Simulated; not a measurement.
# What other settings do to the phonons of TlS (Pm-3m), part 2 of 2

Which inputs matter for the phonons of TlS (Pm-3m), and which break the run?

DFT LDA, scalar-relativistic, plane waves, norm-conserving pseudopotentials.

So far, highest frequency on the path or at a solved wavevector (cm⁻¹): step 3 (response at finite wavevector) 196.

## 6. Test: a typed displacement of 0.002 Å

The change under test: a typed displacement of 0.002 Å. A short step drowns in force noise and a long one picks up anharmonic terms. Against the base run the input also has finite displacements, to which this key belongs, in place of linear response, in a 2×2×2 supercell.

Input file input.yaml:

```yaml
crystal:
  lattice:
    - [3.4754270831, 0.0, 0.0]
    - [0.0, 3.4754270831, 0.0]
    - [0.0, 0.0, 3.4754270831]
  atoms:
    - { symbol: Tl, position: [0.5, 0.5, 0.5] }
    - { symbol: S, position: [0.0, 0.0, 0.0] }
kpoints:
  mp_grid: { grid: [12, 12, 12] }
hamiltonian:
  xc: lda
  pseudopotentials: { kind: nc }
scf:
  occupations: { method: methfessel_paxton, width: 0.15 }
output:
  eigenvalues: true
phonons:
  method: fd
  supercell: [2, 2, 2]
  temperatures: { t_max: 1000, t_step: 50 }
  qpath:
    path:
      - [[0.0, 0.0, 0.0], [0.0, 0.5, 0.0], [0.5, 0.5, 0.0], [0.0, 0.0, 0.0], [0.5, 0.5, 0.5], [0.0, 0.5, 0.0]]
      - [[0.5, 0.5, 0.5], [0.5, 0.5, 0.0]]
    npoints: 10
  amplitude: 0.002
```

On the command line:

```
> dft run input.yaml --threads 4 --pin off --max-ram 7168MiB --backend cpu --events-out ev --progress --plain --runs-dir out
```

Output:

```text
Engine: dft, aarch64-unknown-linux-gnu
Pseudopotentials: kind: nc
Pseudopotential: Tl, nc, valence charge 13, recommended cutoff 843.552974 eV (normal), Tl.nc.paw (PseudoDojo's, or run here from an input of PseudoDojo's: the run reads no file of this project's for it)
Pseudopotential: S, nc, valence charge 6, recommended cutoff 734.707429 eV (normal), S.nc.paw (PseudoDojo's, or run here from an input of PseudoDojo's: the run reads no file of this project's for it)
Functional definition: SPW92
  exchange = slater_x
  correlation = pw_c
Crystal: 16 atoms, lattice volume = 335.826 Å³
Basis set: ecut = 843.552974 eV, 18805 PW (Γ)
Bands: 90, of which v1, the nominal top of the filled ones, is band 76 counted from 1 (75 counted from 0)
Symmetry: 384 space group operations
k-points: 20 of 216
Non-local potential: Tl, projectors of the file, l = 0: 2, l = 1: 2, l = 2: 2
Non-local potential: S, projectors of the file, l = 0: 2, l = 1: 2, l = 2: 2
Initial density: handed on by an earlier stage of this run
Initial wavefunctions: those handed on with the density
Functional: x = slater, c = lda
SCF iter   1: F=—  HF=-15616.072519 eV  |F-HF|=—  |Δ(HF+E_count)|=         —  Δρ=3.12e-8  dr2=1.17e-12  ethr=1.00e-12  ⟨swp⟩=3.0  Hψ=4634  notcnv=0
preconditioner: auto → Kerker (q_TF=auto, 2.391 Å⁻¹)  [metal: Δε(μ)=0.020 eV  Ē_g=10.883 eV  σ=0.150 eV  W_gap=0.11  n_scr=80 (ndim 8)  ℏωp=25.0 eV  f_vac=0.000  D(μ)=10.21/eV (n_scr^D=80)]
SCF iter   2: F=-15616.072519 eV  HF=-15616.072519 eV  |F-HF|=0.00e0  |Δ(HF+E_count)|=  7.28e-12  S|Δr|=    0.00e0  Δρ=1.75e-8  dr2=4.11e-13  ethr=1.00e-12  ⟨swp⟩=3.1  Hψ=4316  notcnv=0
SCF 1 converged in 2 iterations: F = -15616.072519 eV  dr2 = 4.11e-13
phonons: the bands overlap, so this run is a metal and interpolates without the dipole-dipole term. If the crystal is really an insulator or semiconductor, its LO-TO splitting is missing
Symmetry: 6 space group operations
k-points: 32 of 216 (time reversal used)
[...]
SCF 2 converged in 9 iterations: F = -15616.072516 eV  dr2 = 2.89e-13
[...]
```

The job ended after 2 min (4 threads of Arm Neoverse V2, shared host; peak memory 3.1 GiB).

The run was cut off at the time limit after its SCF cycle had converged; no result of it is taken.

The program's message: “Warning: RAYON_NUM_THREADS=4”

## 7. Test: a typed displacement of 0.0005 Å

The change under test: a typed displacement of 0.0005 Å. A short step drowns in force noise and a long one picks up anharmonic terms. Against the base run the input also has finite displacements, to which this key belongs, in place of linear response, in a 2×2×2 supercell.

Edit input.yaml of step 6 so:

```diff
@@ -26,2 +26,2 @@
     npoints: 10
-  amplitude: 0.002
+  amplitude: 0.0005
```

Output:

```text
Engine: dft, aarch64-unknown-linux-gnu
Pseudopotentials: kind: nc
Pseudopotential: Tl, nc, valence charge 13, recommended cutoff 843.552974 eV (normal), Tl.nc.paw (PseudoDojo's, or run here from an input of PseudoDojo's: the run reads no file of this project's for it)
Pseudopotential: S, nc, valence charge 6, recommended cutoff 734.707429 eV (normal), S.nc.paw (PseudoDojo's, or run here from an input of PseudoDojo's: the run reads no file of this project's for it)
Functional definition: SPW92
  exchange = slater_x
  correlation = pw_c
Crystal: 16 atoms, lattice volume = 335.826 Å³
Basis set: ecut = 843.552974 eV, 18805 PW (Γ)
Bands: 90, of which v1, the nominal top of the filled ones, is band 76 counted from 1 (75 counted from 0)
Symmetry: 384 space group operations
k-points: 20 of 216
Non-local potential: Tl, projectors of the file, l = 0: 2, l = 1: 2, l = 2: 2
Non-local potential: S, projectors of the file, l = 0: 2, l = 1: 2, l = 2: 2
Initial density: handed on by an earlier stage of this run
Initial wavefunctions: those handed on with the density
Functional: x = slater, c = lda
SCF iter   1: F=—  HF=-15616.072519 eV  |F-HF|=—  |Δ(HF+E_count)|=         —  Δρ=3.12e-8  dr2=1.17e-12  ethr=1.00e-12  ⟨swp⟩=3.0  Hψ=4630  notcnv=0
preconditioner: auto → Kerker (q_TF=auto, 2.391 Å⁻¹)  [metal: Δε(μ)=0.020 eV  Ē_g=10.883 eV  σ=0.150 eV  W_gap=0.11  n_scr=80 (ndim 8)  ℏωp=25.0 eV  f_vac=0.000  D(μ)=10.21/eV (n_scr^D=80)]
SCF iter   2: F=-15616.072519 eV  HF=-15616.072519 eV  |F-HF|=9.09e-12  |Δ(HF+E_count)|=  5.46e-12  S|Δr|=    0.00e0  Δρ=1.75e-8  dr2=4.13e-13  ethr=1.00e-12  ⟨swp⟩=4.3  Hψ=6405  notcnv=0
SCF 1 converged in 2 iterations: F = -15616.072519 eV  dr2 = 4.13e-13
phonons: the bands overlap, so this run is a metal and interpolates without the dipole-dipole term. If the crystal is really an insulator or semiconductor, its LO-TO splitting is missing
Symmetry: 6 space group operations
k-points: 32 of 216 (time reversal used)
[...]
SCF 2 converged in 8 iterations: F = -15616.072519 eV  dr2 = 3.52e-14
[...]
```

The job ended after 2 min (4 threads; peak memory 3.1 GiB).

The run was cut off at the time limit after its SCF cycle had converged; no result of it is taken.

The program's message: “Warning: RAYON_NUM_THREADS=4”

## 8. What came out

```
highest optical mode at the zone centre (no LO-TO term), base : 64.5 cm⁻¹
lowest optical zone-centre mode, base                         : 64.5 cm⁻¹
```

In words: With a key typed from memory the run was refused at the start: a misspelt key. With symmetry off the run was stopped at its time limit after 87 s, which says nothing on the setting. With a typed displacement of 0.002 Å the run was stopped at its time limit after 117 s, which says nothing on the setting. With a typed displacement of 0.0005 Å the run was stopped at its time limit after 117 s, which says nothing on the setting. The base run itself has imaginary modes: it ran to its end, but the structure is not a minimum. With no gap, or one that is small against the smearing, the frequencies hang on the k mesh and the smearing, most of all near Kohn anomalies. The phonon runs are without spin polarisation, although the cell has an odd electron count. Spin-orbit coupling is left out, which can matter for the heavy elements here. A phonon run warned that its eigensolver left some bands unconverged in a pass. These are harmonic frequencies at zero temperature: anharmonic shifts, linewidths and thermal expansion are left out.

[Logs are printed without paths, hosts, clocks, repeated set-up lines and the standing remarks that a program may print on its own settings, such as how far it seeks lower states.]

[Hosts, paths, dates, database ids (printed as entryN), source tags and the programs' standing remarks are cut or masked in the printed files.]
